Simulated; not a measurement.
# Bands by layer and vacuum level of the (001) face of hcp Mg (6-atom slab), part 2 of 3

How far below the vacuum do the levels of the (001) face of hcp Mg (6-atom slab) lie, and where along the normal do they sit?

What experiments report for this system:
- Work function, clean Mg(0001) work function: 3.84 eV (clean Mg surface, quoted literature value; literature value quoted for comparison; surface orientation of the measured sample not stated explicitly). Quoted in “O adsorption and incipient oxidation of the Mg(0001) surface”, 2003, arxiv:cond-mat/0307038.
- Relaxation, expansion of first interlayer distance relative to bulk spacing: 1.7 % (clean Mg(0001), quoted literature value; literature value quoted for comparison; temperature not stated). Quoted in “O adsorption and incipient oxidation of the Mg(0001) surface”, 2003, arxiv:cond-mat/0307038.

DFT, PBEsol, plane-wave PAW, scalar-relativistic; PAW set soft_1.

So far, work function, upper face (eV): step 3 (relaxation) 3.77.

## Step 4: Bands by layer

This is the main run. States are solved along the surface zone's path and weighed by where they lie along the normal, since photoemission sees the top layers.

The input, input.yaml:

```yaml
crystal:
  lattice:
    - [3.2093, 0.0, 0.0]
    - [-1.60465, 2.7793353284, 0.0]
    - [0.0, 0.0, 29.02575]
  atoms:
    - { symbol: Mg, position: [0.3333333333, 0.6666666667, 0.7222076454] }
    - { symbol: Mg, position: [0.6666666667, 0.3333333333, 0.6326962807] }
    - { symbol: Mg, position: [0.3333333333, 0.6666666667, 0.544876532] }
    - { symbol: Mg, position: [0.6666666667, 0.3333333333, 0.455123468] }
    - { symbol: Mg, position: [0.3333333333, 0.6666666667, 0.3673037193] }
    - { symbol: Mg, position: [0.6666666667, 0.3333333333, 0.2777923546] }
kpoints:
  mp_grid: { grid: [12, 12, 1] }
scf:
  occupations: { method: fermi_dirac, width: 0.05 }
  n_extra_bands: 9
hamiltonian:
  xc: pbesol
  pseudopotentials: { kind: paw, paw: { folder: soft_1 }, xc_functional: pbe }
output:
  forces: true
  write_potential: true
  volumetric_format: []
  dos:
    projected: true
    de: 0.05
    e_range: [-30, 12]
    method: { smearing: { sigma: 0.15, scheme: gaussian } }
  eigenstates:
    kpoints:
      - [0.33333333, 0.33333333, 0.0]
      - [0.31666667, 0.31666667, 0.0]
      - [0.3, 0.3, 0.0]
      - [0.28333333, 0.28333333, 0.0]
      - [0.26666667, 0.26666667, 0.0]
      - [0.25, 0.25, 0.0]
      # [... 40 more points ...]
      - [0.36666667, 0.26666667, 0.0]
      - [0.35, 0.3, 0.0]
    e_range: [-8.0, 4.0]
    unfold:
      supercell_matrix: [[1, 0, 0], [0, 1, 0], [0, 0, 1]]
      layers:
        axis: 3
        edges: [0.139984, 0.322548, 0.455244, 0.544756, 0.677451, 0.860016]
```

The run is started by

```
$ dft run input.yaml --threads 4 --pin off --max-ram 14336MiB --backend cpu --events-out ev --progress --plain --runs-dir out
```

Numbers of over 12 decimals in the logs are rounded to 6 here.

What it wrote:

```text
[...]
Crystal: 6 atoms, lattice volume = 258.902 Å³
Basis set: ecut = 420 eV, 5125 PW (Γ), exchange–correlation on 48×48×400 points (8 copies of the dense FFT grid, shifted against one another)
Bands: 39, of which v1, the nominal top of the filled ones, is band 30 counted from 1 (29 counted from 0)
Symmetry: 12 space group operations
[...]
k-points: 19 of 144
[...]
SCF iter   1: F=—  HF=-11471.862791 eV  |F-HF|=—  |Δ(HF+E_count)|=         —  Δρ=1.14e-2  dr2=2.89e0  ethr=3.10e-3  ⟨swp⟩=11.1  Hψ=4147  notcnv=0  defer=5
[...]
SCF iter   7: F=-11471.600237 eV  HF=-11471.600237 eV  |F-HF|=2.72e-9  |Δ(HF+E_count)|=   3.64e-7  Δρ=1.75e-6  dr2=2.97e-8  ethr=1.67e-10  ⟨swp⟩=19.8  Hψ=5150  notcnv=0
SCF 1 converged in 7 iterations: F = -11471.600237 eV  dr2 = 2.97e-8
[...]
SCF converged after 7 iterations
Free energy (F): -11471.600237 eV
[...]
Internal energy: -11471.570003 eV  (E = F + TS)
E sigma→0 (E₀):  -11471.585120 eV
Entropy (-TS):   -0.030234 eV (-5.039 meV/atom)
Fermi energy:    1.235455 eV
[...]
--- Forces (eV/Å), atoms counted from 1 ---
  atom   1  Mg     0.00000000     0.00000000    -0.01401379
  atom   2  Mg     0.00000000    -0.00000000     0.00000013
  atom   3  Mg     0.00000000     0.00000000    -0.07209609
  atom   4  Mg     0.00000000    -0.00000000     0.07209609
  atom   5  Mg     0.00000000     0.00000000    -0.00000013
  atom   6  Mg     0.00000000    -0.00000000     0.01401379
  max |Σ_I F_I| component: 9.25e-18 eV/Å
--- Band table (eV; the first three rows and the last of 19) ---
  k-point 0: bands = [... 26 lower, -4.4373, -3.5777, -2.4315, -1.0749, 0.1136, 1.8297, 3.2937, 4.4232, ... 5 higher]
  k-point 1: bands = [... 26 lower, -4.3029, -3.4443, -2.2992, -0.9433, 0.2391, 1.9564, 3.4199, 4.5517, ... 5 higher]
  k-point 2: bands = [... 26 lower, -3.9010, -3.0455, -1.9041, -0.5504, 0.6157, 2.3321, 3.7914, 4.9311, ... 5 higher]
  k-point 18: bands = [... 26 lower, 0.7634, 1.0939, 1.0939, 1.1094, 1.6403, 1.6403, 1.7215, 2.5026, ... 5 higher]
```

The job ended after 16 s (4 threads of Intel Xeon at 2.50GHz (Skylake/Cascade Lake), shared host; peak memory 0.68 GiB; 51 s of CPU time).

This step gave:

```yaml
fermi_energy: 1.235 eV
share_of_occupied_states_in_no_projected_shell: 0.2689 of the occupied states in the window
dos_at_the_fermi_level: 3.549 states/eV/cell
```

A(k,E), total over k along the path and E. Zero: Fermi level.

Values in eV⁻¹, 12 rows by 16 columns, each cell a mean:
```
2.64 3.35 2.56 0.75 0.59 0.95 0.94 0.96 0.83 0.53 1.68 1.56 1.68 1.81 1.86 2.86
2.38 3.05 1.14 0.49 0.84 0.45 0.38 0.38 0.68 0.79 1.36 2.14 1.58 1.79 2.39 2.18
3.76 2.24 0.90 0.77 0.33 0.77 0.91 0.87 0.51 0.45 0.97 1.99 1.77 1.73 2.12 3.49
3.85 1.18 0.80 0.80 0.87 0.43 0.28 0.32 0.70 0.84 0.90 1.60 1.85 1.79 2.33 4.24
1.37 1.26 0.88 0.72 0.78 0.82 0.93 0.90 0.70 0.89 0.74 1.30 2.99 3.27 3.41 1.53
0.39 1.51 1.00 0.87 0.63 0.95 0.92 0.94 0.84 0.66 0.89 1.26 2.39 2.18 0.80 0.22
0.10 1.03 1.32 0.89 0.93 0.61 0.45 0.48 0.84 0.85 1.09 1.51 0.52 0.24 0.15 0.10
0.06 0.21 1.47 1.19 0.91 0.80 0.95 0.90 0.77 1.08 1.41 0.95 0.12 0.09 0.07 0.06
0.04 0.06 0.56 1.57 1.18 1.08 1.03 1.06 1.12 1.36 1.31 0.17 0.06 0.05 0.04 0.04
0.03 0.04 0.09 0.80 1.60 1.34 1.19 1.24 1.50 1.43 0.29 0.06 0.04 0.03 0.03 0.03
0.02 0.02 0.04 0.11 0.68 1.54 1.70 1.67 1.15 0.27 0.06 0.03 0.02 0.02 0.02 0.02
0.02 0.02 0.03 0.04 0.09 0.22 0.38 0.30 0.14 0.06 0.03 0.02 0.02 0.02 0.02 0.02
```
Columns: k along the path (Å⁻¹) from 0 to 3.09; rows upwards: E (eV) from -7.7 to 2.65.

A(k,E), top over k along the path and E. Zero: Fermi level.

Values in eV⁻¹, 12 rows by 16 columns, each cell a mean:
```
0.51 0.70 0.36 0.17 0.16 0.26 0.25 0.26 0.23 0.12 0.30 0.34 0.38 0.39 0.30 0.53
0.50 0.46 0.21 0.11 0.20 0.11 0.10 0.10 0.17 0.19 0.22 0.46 0.32 0.35 0.43 0.45
0.73 0.29 0.18 0.18 0.08 0.19 0.22 0.21 0.12 0.10 0.20 0.35 0.36 0.36 0.44 0.71
0.44 0.23 0.16 0.18 0.20 0.10 0.06 0.07 0.16 0.19 0.19 0.24 0.39 0.39 0.50 0.53
0.14 0.26 0.18 0.15 0.17 0.19 0.21 0.21 0.16 0.19 0.15 0.24 0.53 0.55 0.37 0.12
0.04 0.23 0.22 0.18 0.14 0.21 0.20 0.20 0.18 0.14 0.19 0.26 0.24 0.17 0.07 0.03
0.01 0.10 0.26 0.20 0.19 0.12 0.09 0.10 0.17 0.18 0.24 0.22 0.05 0.03 0.02 0.01
0.01 0.02 0.18 0.25 0.21 0.17 0.19 0.18 0.17 0.24 0.25 0.09 0.01 0.01 0.01 0.01
0.01 0.01 0.05 0.22 0.25 0.25 0.24 0.24 0.25 0.25 0.13 0.02 0.01 0.01 0.01 0.01
0.00 0.01 0.01 0.07 0.21 0.26 0.25 0.25 0.25 0.14 0.03 0.01 0.01 0.01 0.00 0.00
0.00 0.00 0.01 0.01 0.05 0.15 0.19 0.18 0.10 0.02 0.01 0.00 0.00 0.00 0.00 0.00
0.00 0.00 0.00 0.01 0.01 0.02 0.03 0.03 0.02 0.01 0.00 0.00 0.00 0.00 0.00 0.00
```
Columns: k along the path (Å⁻¹) from 0 to 3.09; rows upwards: E (eV) from -7.7 to 2.65.

A(k,E), middle over k along the path and E. Zero: Fermi level.

Values in eV⁻¹, 12 rows by 16 columns, each cell a mean:
```
0.41 0.49 0.43 0.12 0.05 0.07 0.07 0.07 0.07 0.07 0.27 0.22 0.20 0.21 0.33 0.54
0.38 0.50 0.18 0.08 0.13 0.06 0.04 0.05 0.10 0.13 0.22 0.28 0.29 0.36 0.44 0.29
0.55 0.43 0.12 0.10 0.05 0.12 0.14 0.14 0.08 0.06 0.13 0.32 0.28 0.23 0.27 0.57
0.74 0.18 0.12 0.09 0.11 0.05 0.04 0.04 0.09 0.10 0.11 0.29 0.26 0.27 0.42 0.71
0.26 0.19 0.16 0.09 0.09 0.10 0.11 0.11 0.08 0.10 0.13 0.21 0.48 0.48 0.57 0.34
0.08 0.26 0.13 0.17 0.08 0.11 0.10 0.11 0.10 0.12 0.15 0.20 0.46 0.49 0.18 0.04
0.02 0.19 0.22 0.11 0.18 0.11 0.07 0.08 0.16 0.15 0.14 0.26 0.11 0.05 0.03 0.02
0.01 0.04 0.25 0.20 0.10 0.14 0.18 0.17 0.10 0.13 0.24 0.18 0.02 0.02 0.01 0.01
0.01 0.01 0.12 0.25 0.22 0.12 0.10 0.10 0.16 0.24 0.24 0.04 0.01 0.01 0.01 0.01
0.00 0.01 0.02 0.17 0.24 0.25 0.24 0.25 0.23 0.26 0.06 0.01 0.01 0.01 0.01 0.00
0.00 0.00 0.01 0.02 0.16 0.28 0.27 0.28 0.24 0.06 0.01 0.01 0.00 0.00 0.00 0.00
0.00 0.00 0.00 0.01 0.02 0.05 0.09 0.07 0.03 0.01 0.01 0.00 0.00 0.00 0.00 0.00
```
Columns: k along the path (Å⁻¹) from 0 to 3.09; rows upwards: E (eV) from -7.7 to 2.65.

Peaks of A(k,E) at the labelled points: for each region the eleven nearest the zero at most, each over 6 % of that point's highest, and the highest may be left out; weight and spread sum the levels within three half widths or 0.3 eV, so near peaks share levels. Peaks of the spectral function, the first 40 of 57 rows:

| point | weight on | E (eV) | A (1/eV) | weight near the peak | rms spread of levels (eV) |
| --- | --- | --- | --- | --- | --- |
| K | total | -0.44 | 6.37 | 6 | 0.17 |
| K | total | -0.16 | 6.647 | 8 | 0.341 |
| K | total | 0.42 | 5.554 | 6 | 0.285 |
| K | total | 1.28 | 2.414 | 1 | 0 |
| K | total | 1.88 | 3.898 | 3 | 0.211 |
| K | total | 2.32 | 2.717 | 5 | 0.427 |
| K | top | -0.12 | 0.779 | 1.078 | 0.328 |
| K | top | 0.42 | 1.408 | 1.192 | 0.258 |
| K | top | 1.26 | 0.556 | 0.249 | 0 |
| K | top | 1.88 | 0.71 | 0.558 | 0.216 |
| K | top | 2.32 | 0.528 | 0.915 | 0.421 |
| K | middle | -0.48 | 1.524 | 1.06 | 0.126 |
| K | middle | 0.44 | 0.952 | 0.722 | 0.252 |
| K | middle | 1.26 | 0.265 | 0.081 | 0 |
| K | middle | 1.9 | 0.559 | 0.458 | 0.22 |
| K | middle | 2.34 | 0.495 | 0.947 | 0.415 |
| Γ | total | -6.72 | 2.015 | 2 | 0.198 |
| Γ | total | -6.36 | 2.095 | 2 | 0.198 |
| Γ | total | -5.68 | 1.886 | 1 | 0 |
| Γ | total | -4.82 | 1.783 | 1 | 0 |
| Γ | total | -3.66 | 1.719 | 1 | 0 |
| Γ | total | -2.32 | 1.703 | 1 | 0 |
| Γ | total | -1.12 | 1.691 | 1 | 0 |
| Γ | total | 0.6 | 1.674 | 1 | 0 |
| Γ | total | 2.06 | 1.71 | 1 | 0 |
| Γ | top | -6.34 | 0.282 | 0.188 | 0.169 |
| Γ | top | -5.68 | 0.408 | 0.227 | 0 |
| Γ | top | -4.82 | 0.417 | 0.239 | 0 |
| Γ | top | -3.66 | 0.348 | 0.201 | 0 |
| Γ | top | -2.32 | 0.369 | 0.217 | 0 |
| Γ | top | -1.12 | 0.389 | 0.231 | 0 |
| Γ | top | 0.6 | 0.408 | 0.244 | 0 |
| Γ | top | 2.06 | 0.473 | 0.281 | 0 |
| Γ | middle | -6.74 | 0.497 | 0.319 | 0.101 |
| Γ | middle | -5.68 | 0.436 | 0.256 | 0 |
| Γ | middle | -4.82 | 0.149 | 0.069 | 0 |
| Γ | middle | -3.66 | 0.353 | 0.212 | 0 |
| Γ | middle | -2.32 | 0.188 | 0.107 | 0 |
| Γ | middle | -1.12 | 0.208 | 0.123 | 0 |
| Γ | middle | 0.6 | 0.266 | 0.162 | 0 |

The DOS has structure finer than the step of the table below, so its rows give means over 0.5 eV, whole bins alone (the curve runs from -8.57 to 2.42 eV). Peaks (eV: height): total -3.08: 2.71, -1.98: 3.00, -1.18: 3.10, -0.07: 3.57, 1.02: 3.95, 1.43: 3.53, 1.93: 4.23; Mg 3s -4.67: 1.86, -3.88: 2.15, -3.08: 2.45, -2.67: 1.98, -1.98: 2.36, -1.57: 1.78, -1.18: 1.78; Mg 3p* -0.78: 1.92, -0.07: 2.58, 1.02: 2.89, 1.43: 2.87, 1.93: 3.32.

* holds the states left over by the projection beside any projected weight of its own. The DOS by E, zero at the Fermi level; means over each step; values in states/eV/cell:

| E (eV) | total | Mg 3s | Mg 3p* |
| --- | --- | --- | --- |
| -7.5 | 0 | 0 | 0 |
| -7.0 | 0.0336 | 0.0336 | 4.9e-5 |
| -6.5 | 0.425 | 0.424 | 0.00104 |
| -6.0 | 0.764 | 0.761 | 0.00363 |
| -5.5 | 1.01 | 0.997 | 0.00966 |
| -5.0 | 1.20 | 1.18 | 0.0187 |
| -4.5 | 1.45 | 1.41 | 0.0385 |
| -4.0 | 1.77 | 1.70 | 0.0755 |
| -3.5 | 1.50 | 1.39 | 0.104 |
| -3.0 | 2.22 | 1.99 | 0.230 |
| -2.5 | 1.80 | 1.51 | 0.286 |
| -2.0 | 2.49 | 1.95 | 0.538 |
| -1.5 | 2.38 | 1.58 | 0.800 |
| -1.0 | 2.86 | 1.34 | 1.52 |
| -0.5 | 2.43 | 0.819 | 1.61 |
| 0.0 | 3.07 | 0.965 | 2.11 |
| 0.5 | 2.26 | 0.772 | 1.49 |
| 1.0 | 3.36 | 0.868 | 2.49 |
| 1.5 | 3.22 | 0.621 | 2.60 |
| 2.0 | 3.25 | 0.580 | 2.67 |

This run's widths, added to any smearing of the DOS itself: Gaussian 0.35 eV, Lorentzian 0.2 eV plus 0.08 an eV of depth. The intensity by binding energy, zero at the Fermi level; values in % of the maximum within 13 eV:

| binding energy (eV) | 21.2 eV | 150 eV | 1486.7 eV | 5414.7 eV | 8047.8 eV |
| --- | --- | --- | --- | --- | --- |
| -1.0 | 3.63 | 3.81 | 3.25 | 3.17 | 3.15 |
| -0.5 | 7.57 | 8.18 | 6.32 | 6.04 | 6.00 |
| 0.0 | 44.8 | 50.6 | 33.0 | 30.4 | 30.1 |
| 0.5 | 70.6 | 77.8 | 55.7 | 52.4 | 52.0 |
| 1.0 | 90.5 | 96.7 | 78.7 | 76.0 | 75.7 |
| 1.5 | 94.8 | 96.7 | 90.9 | 90.0 | 89.9 |
| 2.0 | 99.7 | 99.7 | 99.7 | 99.7 | 99.7 |
| 2.5 | 88.4 | 87.6 | 90.2 | 90.6 | 90.7 |
| 3.0 | 92.9 | 90.9 | 96.6 | 97.4 | 97.5 |
| 3.5 | 80.9 | 78.8 | 85.0 | 85.9 | 86.0 |
| 4.0 | 77.1 | 74.0 | 82.1 | 83.3 | 83.4 |
| 4.5 | 67.3 | 64.3 | 72.1 | 73.2 | 73.4 |
| 5.0 | 57.6 | 54.3 | 62.4 | 63.5 | 63.6 |
| 5.5 | 46.7 | 43.6 | 50.9 | 51.8 | 52.0 |
| 6.0 | 34.2 | 31.5 | 37.7 | 38.5 | 38.6 |
| 6.5 | 20.8 | 18.8 | 23.0 | 23.6 | 23.7 |
| 7.0 | 9.47 | 8.62 | 10.5 | 10.7 | 10.7 |
| 7.5 | 4.68 | 4.33 | 5.11 | 5.22 | 5.23 |
| 8.0 | 2.94 | 2.74 | 3.18 | 3.23 | 3.24 |
| 8.5 | 2.08 | 1.96 | 2.24 | 2.28 | 2.28 |

Maxima picked by a test of local sharpness, so broad peaks and shoulders can be missing; peaks within 0.45 eV of a curve's cut are left out. Valence peaks, by row:

| photon energy (eV) | binding energy (eV) | height (% of the maximum within 13 eV) | main shell | its share (%) |
| --- | --- | --- | --- | --- |
| 21.2 | 2.95 | 93.07 | Mg 3s | 95.88 |
| 21.2 | 2 | 100 | Mg 3s | 91.32 |
| 21.2 | 1.3 | 95.26 | Mg 3s | 83.12 |
| 150 | 2.95 | 91.14 | Mg 3s | 94.18 |
| 150 | 2 | 100 | Mg 3s | 88 |
| 150 | 1.2 | 99.29 | Mg 3s | 74.97 |
| 1487 | 3 | 96.8 | Mg 3s | 99.09 |
| 1487 | 2 | 100 | Mg 3s | 97.93 |
| 5415 | 3 | 97.63 | Mg 3s | 99.73 |
| 5415 | 2 | 100 | Mg 3s | 99.38 |
| 8048 | 3 | 97.74 | Mg 3s | 99.81 |
| 8048 | 2 | 100 | Mg 3s | 99.57 |

The planar mean, electrostatic potential oscillates, so the rows of the table below give means over windows of 2.54 Å about each position, cut where the curve ends. Its maxima inside the range that stand out by 2 % of the span (Å: eV): 9.4: 0.971, 11.9: 0.899, 14.5: 1.07, 17.1: 0.899, 19.6: 0.971. Its minima: 8.1: -13.3, 10.6: -13.3, 13.2: -13.5, 15.8: -13.5, 18.4: -13.3, 20.9: -13.3.

From the Fermi level. Planar mean, electrostatic potential against z; means over each step:

z (Å), planar mean, electrostatic potential (eV) and a bar from the least value:
```
     1.27        3.8 ##############################
     3.81        3.8 ##############################
     6.35        1.7 #######################
     8.89       -4.6 #
    11.43       -4.8 
    13.97       -4.6 #
    16.51       -4.8 
    19.05       -4.7 #
    21.59       -4.1 ###
    24.13        3.7 ##############################
    26.67        3.8 ##############################
```

Shapes are the site's partial DOS without matrix elements, which overweights lines from ligand s bands. The intensity, Mg L2,3 by emission energy less the core level's binding energy, zero at the Fermi level; read off at these points:

| emission energy less the core level's binding energy (eV) | intensity, Mg L2,3 (% of the unpolarised maximum) |
| --- | --- |
| -8.57 | 1.36 |
| -8.28 | 1.67 |
| -8.07 | 1.96 |
| -7.78 | 2.59 |
| -7.47 | 3.72 |
| -7.17 | 6.15 |
| -6.97 | 9.22 |
| -6.67 | 16.7 |
| -6.38 | 26.3 |
| -6.17 | 32.5 |
| -5.88 | 41.3 |
| -5.58 | 49.3 |
| -5.38 | 54.2 |
| -5.08 | 61.1 |
| -4.78 | 68.2 |
| -4.47 | 72.8 |
| -4.28 | 76.1 |
| -3.98 | 83.2 |
| -3.67 | 84.0 |
| -3.48 | 85.2 |
| -3.17 | 94.7 |
| -2.98 | 97.6 |
| -2.88 | 96.6 |
| -2.67 | 91.9 |
| -2.38 | 90.4 |
| -2.08 | 99.4 |
| -1.98 | 99.8 |
| -1.77 | 95.4 |
| -1.57 | 90.7 |
| -1.27 | 85.9 |
| -0.97 | 73.5 |
| -0.78 | 62.9 |
| -0.47 | 49.0 |
| -0.17 | 39.3 |
| 0.03 | 25.4 |
| 0.33 | 5.72 |
| 0.62 | 1.66 |
| 0.93 | 1.23 |
| 1.12 | 1.08 |
| 1.43 | 0.910 |

Sums over each group's atoms; left-over states aren't shared out by site. Site centres, by row:

| group | element | shell | occupied states | centre of occupied part (eV) | centre up to the window's top (eV) |
| --- | --- | --- | --- | --- | --- |
| layer 1 | Mg | 3s | 1.446 | -2.902 | -2.156 |
| layer 2 | Mg | 3s | 1.475 | -3.224 | -2.551 |
| layer 3 | Mg | 3s | 1.465 | -3.245 | -2.551 |
| other layers | Mg | 3s | 4.386 | -3.125 | -2.418 |

Window up to 2.4 eV. Shell moments, by row:

| element | shell | occupied states an atom | centre of occupied part (eV) | rms width of occupied part (eV) | centre up to the window's top (eV) | rms width up to the window's top (eV) |
| --- | --- | --- | --- | --- | --- | --- |
| Mg | 3s | 1.462 | -3.125 | 1.66 | -2.418 | 2.202 |
| Mg | 3p* | 0.5378 | -1.1 | 0.9678 | 0.5121 | 1.441 |

Recipe: projected DOS times atomic cross section and asymmetry factor (unpolarised light, 54.7° from the beam), occupied states only, Fermi edge at 77 K, a Lorentzian width of 0.2 eV growing by 0.08 eV per eV of binding energy, and a resolution of 0.35 eV. Each atom is damped by exp[−depth/(λ cos θ)], θ = 45° from the normal, λ from the universal curve. Curves are cut 10 eV under the photon energy, above any shell that the free atom's threshold puts out of reach, or at the lower edge of the window: 8.6 eV at 21.2 eV, 8.6 eV at 150 eV, 8.6 eV at 1486.7 eV, 8.6 eV at 5414.7 eV and 8.6 eV at 8047.8 eV. A star in tables and legends marks shells that hold the states left over by the projection (26.9 % of the filled ones), a stand-in for orbitals that the files don't project on. Matrix elements of the solid and inelastic losses aren't modelled, nor non-dipole terms, which matter above 3 keV.

Share of each shell in the spectrum's area (%), by photon energy:

| shell | 21.2 eV | 150 eV | 1486.7 eV | 5414.7 eV | 8047.8 eV |
| --- | --- | --- | --- | --- | --- |
| Mg 3s | 89.6 | 85.5 | 97.5 | 99.2 | 99.5 |
| Mg 3p* | 10.4 | 14.5 | 2.5 | 0.8 | 0.5 |

Cross sections used, in Mb an electron:

| shell | 21.2 eV | 150 eV | 1486.7 eV | 5414.7 eV | 8047.8 eV |
| --- | --- | --- | --- | --- | --- |
| Mg 3s | 0.12 | 0.016 | 1.8e-4 | 6.3e-6 | 2.0e-6 |
| Mg 3p* | 0.039 | 0.0072 | 1.3e-5 | 1.3e-7 | 2.9e-8 |

Regions along c: top from 19.7 to 25.0 Å, middle from 13.2 to 15.8 Å. The middle region lies between layers and holds no atom.

States with weight above 0.08 nearest the zero at K of the zone, within the window kept, -6.7 to 2.7 eV (levels that the program groups as degenerate share a row):

| E (eV) | weight, total | weight, top | weight, middle |
| --- | --- | --- | --- |
| -0.48 | 1.00 | 0.05 | 0.29 |
| -0.47 | 2.00 | 0.08 | 0.59 |
| -0.14 | 2.00 | 0.20 | 0.15 |
| -0.13 | 1.00 | 0.15 | 0.03 |
| 0.41 | 2.00 | 0.60 | 0.30 |
| 0.49 | 1.00 | 0.24 | 0.24 |
| 1.27 | 1.00 | 0.25 | 0.08 |
| 1.88 | 2.00 | 0.35 | 0.27 |
| 2.33 | 1.00 | 0.20 | 0.18 |

States with weight above 0.08 nearest the zero at Γ of the zone, within the window kept, -6.7 to 2.7 eV (levels that the program groups as degenerate share a row):

| E (eV) | weight, total | weight, top | weight, middle |
| --- | --- | --- | --- |
| -6.74 | 1.00 | 0.04 | 0.30 |
| -6.34 | 1.00 | 0.14 | 0.02 |
| -5.67 | 1.00 | 0.23 | 0.26 |
| -4.81 | 1.00 | 0.24 | 0.07 |
| -3.67 | 1.00 | 0.20 | 0.21 |
| -2.31 | 1.00 | 0.22 | 0.11 |
| -1.12 | 1.00 | 0.23 | 0.12 |
| 0.59 | 1.00 | 0.24 | 0.16 |
| 2.06 | 1.00 | 0.28 | 0.07 |

States with weight above 0.08 nearest the zero at M of the zone, within the window kept, -6.7 to 2.7 eV (levels that the program groups as degenerate share a row):

| E (eV) | weight, total | weight, top | weight, middle |
| --- | --- | --- | --- |
| -2.00 | 1.00 | 0.04 | 0.29 |
| -1.99 | 1.00 | 0.04 | 0.30 |
| -1.64 | 1.00 | 0.13 | 0.04 |
| -1.61 | 1.00 | 0.13 | 0.04 |
| -1.05 | 1.00 | 0.26 | 0.21 |
| -1.00 | 1.00 | 0.25 | 0.22 |
| -0.05 | 1.00 | 0.22 | 0.11 |
| 0.04 | 1.00 | 0.21 | 0.09 |
| 0.99 | 1.00 | 0.20 | 0.20 |
| 1.11 | 1.00 | 0.19 | 0.23 |

The largest force component on a free atom is 0.014 eV/Å, so the atoms are at rest for these settings too. At the Fermi level the DOS is 3.55 states/eV a cell.

[end of part 2 of 3]

[Logs are printed without paths, hosts, clocks, repeated set-up lines and the standing remarks that a program may print on its own settings, such as how far it seeks lower states.]

[Hosts, paths, dates, database ids (printed as entryN), source tags and the programs' standing remarks are cut or masked in the printed files.]

[Maps of the electrostatic potential energy from the program leave out the sawtooth potential of an applied field or a dipole correction, so their vacuum need not be flat; work functions include it.]
